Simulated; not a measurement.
# Optical spectrum of GaSb, level by level

Settings are changed, step by step, from a base run on GaSb. The cell comes from an older database entry, whose edges can differ from later determinations, mostly by under a per cent.

Method: DFT, PBE, plane-wave PAW, default files, scalar-relativistic, independent-particle optical response without local fields.

The database entry behind the starting cell differs from later determinations by our own check (about 0.4 % long), so it need not match the best structure at ambient conditions.

## 1. Set-up

Symmetry: F-43m, No. 216, cubic system. The conventional cell has a = 6.118 Å, b = 6.118 Å, c = 6.118 Å, α = 90.00°, β = 90.00°, γ = 90.00°. Nearest to Sb lie 4 Ga at 2.65 Å. Ga has 4 Sb at 2.65 Å nearest. Farther neighbours are not listed.

## 2. Spectrum

With the density converged, the vertical transitions are summed over the zone.

Input file input.yaml:

```yaml
crystal:
  lattice:
    - [0.0, 3.059, 3.059]
    - [3.059, 0.0, 3.059]
    - [3.059, 3.059, 0.0]
  atoms:
    - { symbol: Sb, position: [0.75, 0.75, 0.75] }
    - { symbol: Ga, position: [0.0, 0.0, 0.0] }
kpoints:
  mp_grid: { grid: [8, 8, 8] }
scf:
  occupations: { method: fermi_dirac, width: 0.05 }
hamiltonian:
  xc: pbe
  pseudopotentials: { kind: paw }
output:
  optics:
    e_range: [0, 20]
    de: 0.05
    sigma: 0.1
    drude_damping: 0.05
    nscf_kmesh: { grid: [10, 10, 10] }
    bands: { spectra_wanted_up_to: 20 }
```

Launch:

```bash
$ dft run input.yaml --threads 4 --pin off --max-ram 8192MiB --backend cpu --events-out ev --progress --plain --runs-dir out
```

Numbers of over 12 decimals in the logs are rounded to 6 here.

Log:

```text
[...]
Crystal: 2 atoms, lattice volume = 57.249 Å³
Basis set: ecut = 420 eV, 1139 PW (Γ)
Bands: 18, of which v1, the nominal top of the filled ones, is band 14 counted from 1 (13 counted from 0)
[...]
Space group: F-43m (ITA 216), of the structure as read, at distance tolerance 3.9e-5 Å
k-points: 29 of 512 (time reversal used)
[...]
preconditioner: auto → none  [insulator: Δε(μ)=0.371 eV  Ē_g=14.585 eV  σ=0.050 eV  W_gap=0.67  n_scr=14 (ndim 8)  ℏωp=20.8 eV  f_vac=0.091  D(μ)=0.06/eV (n_scr^D=0)  ε∞_Penn≈3.0]
[...]
SCF 1 converged in 9 iterations: F = -10267.814506 eV  dr2 = 4.92e-12
[...]
SCF converged after 9 iterations
Free energy (F): -10267.814506 eV
[...]
Fermi energy:    7.775937 eV
[...]
(head of the table of spectra)
# intraband_term = drude
# n_periodic_directions = 3
# eps1_interband_at_0(xx yy zz xy xz yz) = 20.269687 20.269687 20.269687 0.000000 -0.000000 0.000000
# eps1_interband_at_0_completed(xx yy zz) = 20.329721 20.329721 20.329721
# k_sum = mesh_cells
# eps2_relative_error = 0.0009
# drude_weight_relative_error = 0.0094
# eps1_interband_at_0_relative_error = 0.0041
# f_sum_interband_n_eff(xx yy zz) = 15.825681 15.825681 15.825681
# f_sum_interband_n_eff_momentum_only(xx yy zz) = 9.175586 9.175586 9.175586
# fermi_ev = 7.908230
# fermi_mp_grid = 10 10 10
# fermi_mp_shift = 0 0 0
# occupation_method = fermi_dirac
# smearing_width_ev = 5e-2
# drude_damping_ev = 5e-2
# drude_plasma_energy_squared_ev2(xx yy zz xy xz yz) = 0.041287 0.041287 0.041287 0.000000 -0.000000 0.000000
# drude_plasma_energy_ev(xx yy zz) = 0.203191 0.203191 0.203191
# f_sum_intraband_n_eff(xx yy zz) = 0.001714 0.001714 0.001714
# f_sum_n_eff(xx yy zz) = 15.827395 15.827395 15.827395 of n_electrons = 28.000000
```

It took 34 s on 4 threads of Arm Neoverse V1, shared host; peak memory 1 GiB; 2.2 min of CPU time.

Numbers from this step:

| Item | Value |
| --- | --- |
| main peak of the optical conductivity above 1 eV, first axis | 3.606 eV |
| centre of weight of the strongest loss peak in the window | 14.17 eV |
| Drude plasma energy, first axis | 0.2032 eV |
| bands summed | 45 |
| spectra valid up to | 30.08 eV |
| program's estimate of the k-sum error in Im epsilon | 0.09 % |
| electrons in the f-sum | 15.83 |

The Im ε, any direction has structure finer than the step of the table below, so its rows give means over 1 eV, whole bins alone (the curve runs from 0.3 to 20 eV). Peaks (eV: height): 1.6: 22.4, 3.6: 36.4.

Table of Im ε, any direction by photon energy; means over each step:

photon energy (eV), Im ε, any direction and a bar:
```
        1        4.5 #######
        2       17.0 ###########################
        3       18.3 #############################
        4       19.0 ##############################
        5        9.3 ###############
        6        4.1 ######
        7        2.4 ####
        8        1.9 ###
        9        1.2 ##
       10        0.8 #
       11        0.6 #
       12        0.4 
       13        0.3 
       14        0.2 
       15        0.2 
       16        0.2 
       17        0.2 
       18        0.2 
       19        0.2
```

## 3. Functional LDA

Another local or semilocal functional on the same cell shows how much of the result is the choice of functional.

This step: DFT, LDA, plane-wave PAW, default files, scalar-relativistic, independent-particle optical response without local fields.

Changes to input.yaml since step 2:

```diff
@@ -13,3 +13,3 @@
 hamiltonian:
-  xc: pbe
+  xc: lda
   pseudopotentials: { kind: paw }
```

Log:

```text
[...]
Crystal: 2 atoms, lattice volume = 57.249 Å³
Basis set: ecut = 420 eV, 1139 PW (Γ)
Bands: 18, of which v1, the nominal top of the filled ones, is band 14 counted from 1 (13 counted from 0)
[...]
k-points: 29 of 512 (time reversal used)
[...]
SCF 1 converged in 9 iterations: F = -10043.035372 eV  dr2 = 2.89e-13
[...]
SCF converged after 9 iterations
Free energy (F): -10043.035372 eV
[...]
Fermi energy:    7.424570 eV
[...]
(head of the table of spectra)
# intraband_term = drude
# n_periodic_directions = 3
[...]
# eps1_interband_at_0_completed(xx yy zz) = 23.369067 23.369067 23.369067
# k_sum = mesh_cells
# eps2_relative_error = 0.0005
# drude_weight_relative_error = 0.0123
# eps1_interband_at_0_relative_error = 0.0037
# f_sum_interband_n_eff(xx yy zz) = 16.255530 16.255530 16.255530
# f_sum_interband_n_eff_momentum_only(xx yy zz) = 9.272129 9.272129 9.272129
# fermi_ev = 7.535621
# fermi_mp_grid = 10 10 10
# fermi_mp_shift = 0 0 0
# occupation_method = fermi_dirac
# smearing_width_ev = 5e-2
# drude_damping_ev = 5e-2
[...]
# drude_plasma_energy_ev(xx yy zz) = 0.279408 0.279408 0.279408
# f_sum_intraband_n_eff(xx yy zz) = 0.003241 0.003241 0.003241
# f_sum_n_eff(xx yy zz) = 16.258771 16.258771 16.258771 of n_electrons = 28.000000
```

It took 93 s on 4 threads; peak memory 1 GiB; 6.1 min of CPU time.

Read-outs, printed or worked out from the files:

| Quantity | Value |
| --- | --- |
| main peak of the optical conductivity above 1 eV, first axis | 3.528 eV |
| centre of weight of the strongest loss peak in the window | 14.11 eV |
| Drude plasma energy, first axis | 0.2794 eV |
| bands summed | 46 |
| spectra valid up to | 31.23 eV |
| program's estimate of the k-sum error in Im epsilon | 0.05 % |
| electrons in the f-sum | 16.26 |

Bands touch or overlap by little at this level, so the carriers are few and their weight hangs on smearing, mesh and functional.

The Im ε has structure finer than the step of the table below, so its rows give means over 0.5 eV, whole bins alone (the curve runs from 0.3 to 20 eV). Peaks (eV: height): base run 1.65: 22.4, 3.60: 36.4; functional LDA 1.50: 24.2, 3.50: 36.9.

The runs together. The Im ε by photon energy; means over each step:

```csv
photon energy (eV),base run,functional LDA
1.0,3.50,4.84
1.5,14.6,19.5
2.0,17.0,16.3
2.5,13.0,13.1
3.0,17.8,19.1
3.5,28.7,29.4
4.0,15.8,14.4
4.5,11.1,10.7
5.0,10.1,9.64
5.5,5.87,5.64
6.0,4.03,3.88
6.5,2.88,2.78
7.0,2.23,2.17
7.5,2.30,2.24
8.0,1.91,1.87
8.5,1.45,1.39
9.0,1.14,1.11
9.5,1.01,0.985
10.0,0.746,0.720
10.5,0.630,0.622
11.0,0.566,0.564
11.5,0.531,0.533
12.0,0.443,0.445
12.5,0.356,0.358
13.0,0.259,0.255
13.5,0.278,0.277
14.0,0.248,0.245
14.5,0.208,0.205
15.0,0.176,0.180
15.5,0.164,0.166
16.0,0.144,0.145
16.5,0.166,0.167
17.0,0.162,0.166
17.5,0.147,0.144
18.0,0.179,0.178
18.5,0.204,0.202
19.0,0.165,0.172
19.5,0.171,0.172
```

The conductivity's main peak above 1 eV goes from 3.61 to 3.53 eV, the Drude plasma energy along the first axis goes from 0.203 to 0.279 eV and the centre of weight of the strongest loss peak goes from 14.2 to 14.1 eV, at 2.8 times the base run's time.

## 4. Functional r2SCAN

r2SCAN is a meta-GGA; through the kinetic-energy density it tends to open gaps somewhat over a GGA.

This step: DFT, r2SCAN, plane-wave PAW, default files, scalar-relativistic, independent-particle optical response without local fields.

Changes to input.yaml since step 3:

```diff
@@ -13,3 +13,3 @@
 hamiltonian:
-  xc: lda
+  xc: r2scan
   pseudopotentials: { kind: paw }
```

Log:

```text
[...]
Crystal: 2 atoms, lattice volume = 57.249 Å³
Basis set: ecut = 500 eV, 1459 PW (Γ), exchange–correlation on 128×128×128 points (64 copies of the dense FFT grid, shifted against one another)
Bands: 18, of which v1, the nominal top of the filled ones, is band 14 counted from 1 (13 counted from 0)
[...]
k-points: 29 of 512 (time reversal used)
[...]
SCF 1 converged in 9 iterations: F = -10289.860016 eV  dr2 = 1.34e-13
[...]
SCF converged after 9 iterations
Free energy (F): -10289.860016 eV
[...]
Fermi energy:    7.780812 eV
[...]
(head of the table of spectra)
# eps_inf(xx yy zz) = 15.385936 15.385936 15.385936
# eps_inf_bands = all
# eps_inf_summed_bands(xx yy zz) = 15.331139 15.331139 15.331139
# eps_inf_completed(xx yy zz) = 15.385936 15.385936 15.385936
# k_sum = mesh_cells
# eps2_relative_error = 0.0026
# eps_inf_relative_error = 0.0037
# smearing_carriers = left_out (output.optics.smearing_carriers)
# f_sum_n_eff(xx yy zz) = 16.960744 16.960744 16.960744 of n_electrons = 28.000000
# f_sum_n_eff_momentum_only(xx yy zz) = 8.774500 8.774500 8.774500
# n_bands = 46
# n_bands_set_by = photon_energy
# valid_up_to_ev = 32.957217
# evaluated_top_ev = 67.000000
# all_electron_strengths = true
# band_completion = completed
# lanczos_steps = 7
# wanted_up_to_ev = 20.000000
# change_inside_cells = 0.0004 (estimated)
```

It took 22 s on 4 threads; peak memory 0.94 GiB; 86 s of CPU time.

Read-outs, printed or worked out from the files:

- electronic dielectric constant ε∞, mean over x, y and z (by symmetry where fewer were run): 15.39
- absorption onset, first axis (α over 10⁴ cm⁻¹, or the direct gap if that lies higher): 0.6746 eV
- main peak of Im epsilon, first axis: 3.941 eV
- centre of weight of the strongest loss peak in the window: 14.71 eV
- photocurrent from vertical transitions in a film 500 nm thick on a perfect mirror (two passes), AM1.5G, no front reflection, all carriers collected: 59.83 mA/cm²
- least direct gap on the mesh: 0.4655 eV
- spectra valid up to: 32.96 eV
- program's estimate of the k-sum error in Im epsilon: 0.26 %
- electrons in the f-sum: 16.96

The Im ε has structure finer than the step of the table below, so its rows give means over 0.5 eV, whole bins alone (the curve runs from 0.3 to 20 eV). Peaks (eV: height): base run 1.65: 22.4, 3.60: 36.4; functional r2SCAN 2.00: 18.4, 3.95: 33.5.

The runs together. Im ε against photon energy; means over each step:

```csv
photon energy (eV),base run,functional r2SCAN
1.0,3.50,1.78
1.5,14.6,4.03
2.0,17.0,15.6
2.5,13.0,13.3
3.0,17.8,13.4
3.5,28.7,18.8
4.0,15.8,25.8
4.5,11.1,12.5
5.0,10.1,11.0
5.5,5.87,8.26
6.0,4.03,5.16
6.5,2.88,3.63
7.0,2.23,2.67
7.5,2.30,2.12
8.0,1.91,2.23
8.5,1.45,1.80
9.0,1.14,1.41
9.5,1.01,1.13
10.0,0.746,0.979
10.5,0.630,0.767
11.0,0.566,0.625
11.5,0.531,0.557
12.0,0.443,0.528
12.5,0.356,0.451
13.0,0.259,0.370
13.5,0.278,0.282
14.0,0.248,0.267
14.5,0.208,0.262
15.0,0.176,0.221
15.5,0.164,0.189
16.0,0.144,0.153
16.5,0.166,0.155
17.0,0.162,0.145
17.5,0.147,0.171
18.0,0.179,0.135
18.5,0.204,0.169
19.0,0.165,0.184
19.5,0.171,0.185
```

The centre of weight of the strongest loss peak goes from 14.2 to 14.7 eV, in 67 % of the base run's time.

## 5. Spin-orbit coupling

Spin-orbit coupling splits p, d and f bands, most on heavy atoms, and doubles the states to solve for.

This step: DFT, PBE, plane-wave PAW, default files, with spin-orbit coupling, independent-particle optical response without local fields.

Changes to input.yaml since step 4:

```diff
@@ -13,4 +13,7 @@
 hamiltonian:
-  xc: r2scan
-  pseudopotentials: { kind: paw }
+  xc: pbe
+  pseudopotentials: { kind: paw_fr }
+magnetization:
+  noncollinear: true
+  spin_orbit: true
 output:
```

Log:

```text
[...]
Crystal: 2 atoms, lattice volume = 57.249 Å³
Basis set: ecut = 420 eV, 1139 PW (Γ)
Bands: 36, of which v1, the nominal top of the filled ones, is band 28 counted from 1 (27 counted from 0)
[...]
k-points: 29 of 512 (time reversal used)
[...]
SCF 1 converged in 10 iterations: F = -10270.307930 eV  dr2 = 1.76e-13
[...]
SCF converged after 10 iterations
Magnetization: |M| = 0.0000 μB,  M = (+0.0000, +0.0000, +0.0000) μB
[...]
Free energy (F): -10270.307930 eV
[...]
Fermi energy:    7.930968 eV
[...]
(head of the table of spectra)
# intraband_term = drude
# n_periodic_directions = 3
[...]
# eps1_interband_at_0_completed(xx yy zz) = 22.350231 22.350231 22.350231
# k_sum = mesh_cells
# eps2_relative_error = 0.0011
# drude_weight_relative_error = 0.0100
# eps1_interband_at_0_relative_error = 0.0040
# f_sum_interband_n_eff(xx yy zz) = 15.998916 15.998916 15.998916
# f_sum_interband_n_eff_momentum_only(xx yy zz) = 9.208711 9.208711 9.208711
# fermi_ev = 8.008422
# fermi_mp_grid = 10 10 10
# fermi_mp_shift = 0 0 0
# occupation_method = fermi_dirac
# smearing_width_ev = 5e-2
# drude_damping_ev = 5e-2
[...]
# drude_plasma_energy_ev(xx yy zz) = 0.270784 0.270784 0.270784
# f_sum_intraband_n_eff(xx yy zz) = 0.003044 0.003044 0.003044
# f_sum_n_eff(xx yy zz) = 16.001961 16.001961 16.001961 of n_electrons = 28.000000
```

It took 3.3 min on 4 threads; peak memory 2 GiB.

This step gave:

| Property | Result |
| --- | --- |
| main peak of the optical conductivity above 1 eV, first axis | 3.603 eV |
| centre of weight of the strongest loss peak in the window | 14.16 eV |
| Drude plasma energy, first axis | 0.2708 eV |
| bands summed | 91 |
| spectra valid up to | 31.08 eV |
| program's estimate of the k-sum error in Im epsilon | 0.11 % |
| electrons in the f-sum | 16.00 |

Bands touch or overlap by little at this level, so the carriers are few and their weight hangs on smearing, mesh and functional.

The Im ε has structure finer than the step of the table below, so its rows give means over 0.5 eV, whole bins alone (the curve runs from 0.3 to 20 eV). Peaks (eV: height): base run 1.65: 22.4, 3.60: 36.4; spin-orbit coupling 1.85: 18.4, 3.60: 34.6.

The runs together. The Im ε by photon energy; means over each step:

```csv
photon energy (eV),base run,spin-orbit coupling
1.0,3.50,4.33
1.5,14.6,14.7
2.0,17.0,16.6
2.5,13.0,13.7
3.0,17.8,17.3
3.5,28.7,28.1
4.0,15.8,15.9
4.5,11.1,11.4
5.0,10.1,9.27
5.5,5.87,6.10
6.0,4.03,4.13
6.5,2.88,2.93
7.0,2.23,2.28
7.5,2.30,2.30
8.0,1.91,1.91
8.5,1.45,1.45
9.0,1.14,1.15
9.5,1.01,1.02
10.0,0.746,0.768
10.5,0.630,0.638
11.0,0.566,0.573
11.5,0.531,0.539
12.0,0.443,0.446
12.5,0.356,0.354
13.0,0.259,0.264
13.5,0.278,0.281
14.0,0.248,0.253
14.5,0.208,0.211
15.0,0.176,0.178
15.5,0.164,0.166
16.0,0.144,0.151
16.5,0.166,0.167
17.0,0.162,0.157
17.5,0.147,0.157
18.0,0.179,0.184
18.5,0.204,0.193
19.0,0.165,0.176
19.5,0.171,0.169
```

The conductivity's main peak above 1 eV hardly moves (3.606 to 3.603 eV), the Drude plasma energy along the first axis goes from 0.203 to 0.271 eV and the centre of weight of the strongest loss peak stays at 14.2 eV, at 5.9 times the base run's time.

## 6. Runs side by side

Times are for 4 threads of Arm Neoverse V1, shared host. The runs compared:

```csv
no.,run,centre of weight of the strongest loss peak in the window (eV),time,memory (GiB)
1,spectrum,14.17,34 s,1.0
2,functional LDA,14.11,93 s,1.0
3,functional r2SCAN,14.71,22 s,0.94
4,spin-orbit coupling,14.16,3.3 min,2.0
```

## 7. Summary of results

```json
{
 "main peak of the optical conductivity above 1 eV, first axis": "3.61 eV",
 "Drude plasma energy, first axis": "0.203 eV",
 "centre of weight of the strongest loss peak in the window, first axis": "14.2 eV"
}
```

In words: The Drude plasma energy along the first axis moves most in “functional LDA” (+38 %) and “spin-orbit coupling” (+33 %). Along x the bare Drude plasma energy is 0.2 eV; Re ε first rises through zero at 14.05 eV, higher, since interband strength adds to the carriers'. In the base run ε includes the program's bounded estimate of what the bands above those summed add. The carriers' damping of 0.05 eV is typed, not computed; at 0.8 eV the carriers give 0 % of Im ε along the first axis; the rest comes from the sum over bands, which at low energy also holds close bands and the noise of the mesh. Spin-orbit coupling is left out of the base run although heavy atoms are present. The gap is so small that the smearing puts carriers across it; at a true gap they would be absent, and excitons are missing too. The Fermi-Dirac width of 0.05 eV acts as an electron temperature of 580 K in the carriers' term.

[Logs are printed without paths, hosts, clocks, repeated set-up lines and the standing remarks that a program may print on its own settings, such as how far it seeks lower states.]

[Hosts, paths, dates, database ids (printed as entryN), source tags and the programs' standing remarks are cut or masked in the printed files.]
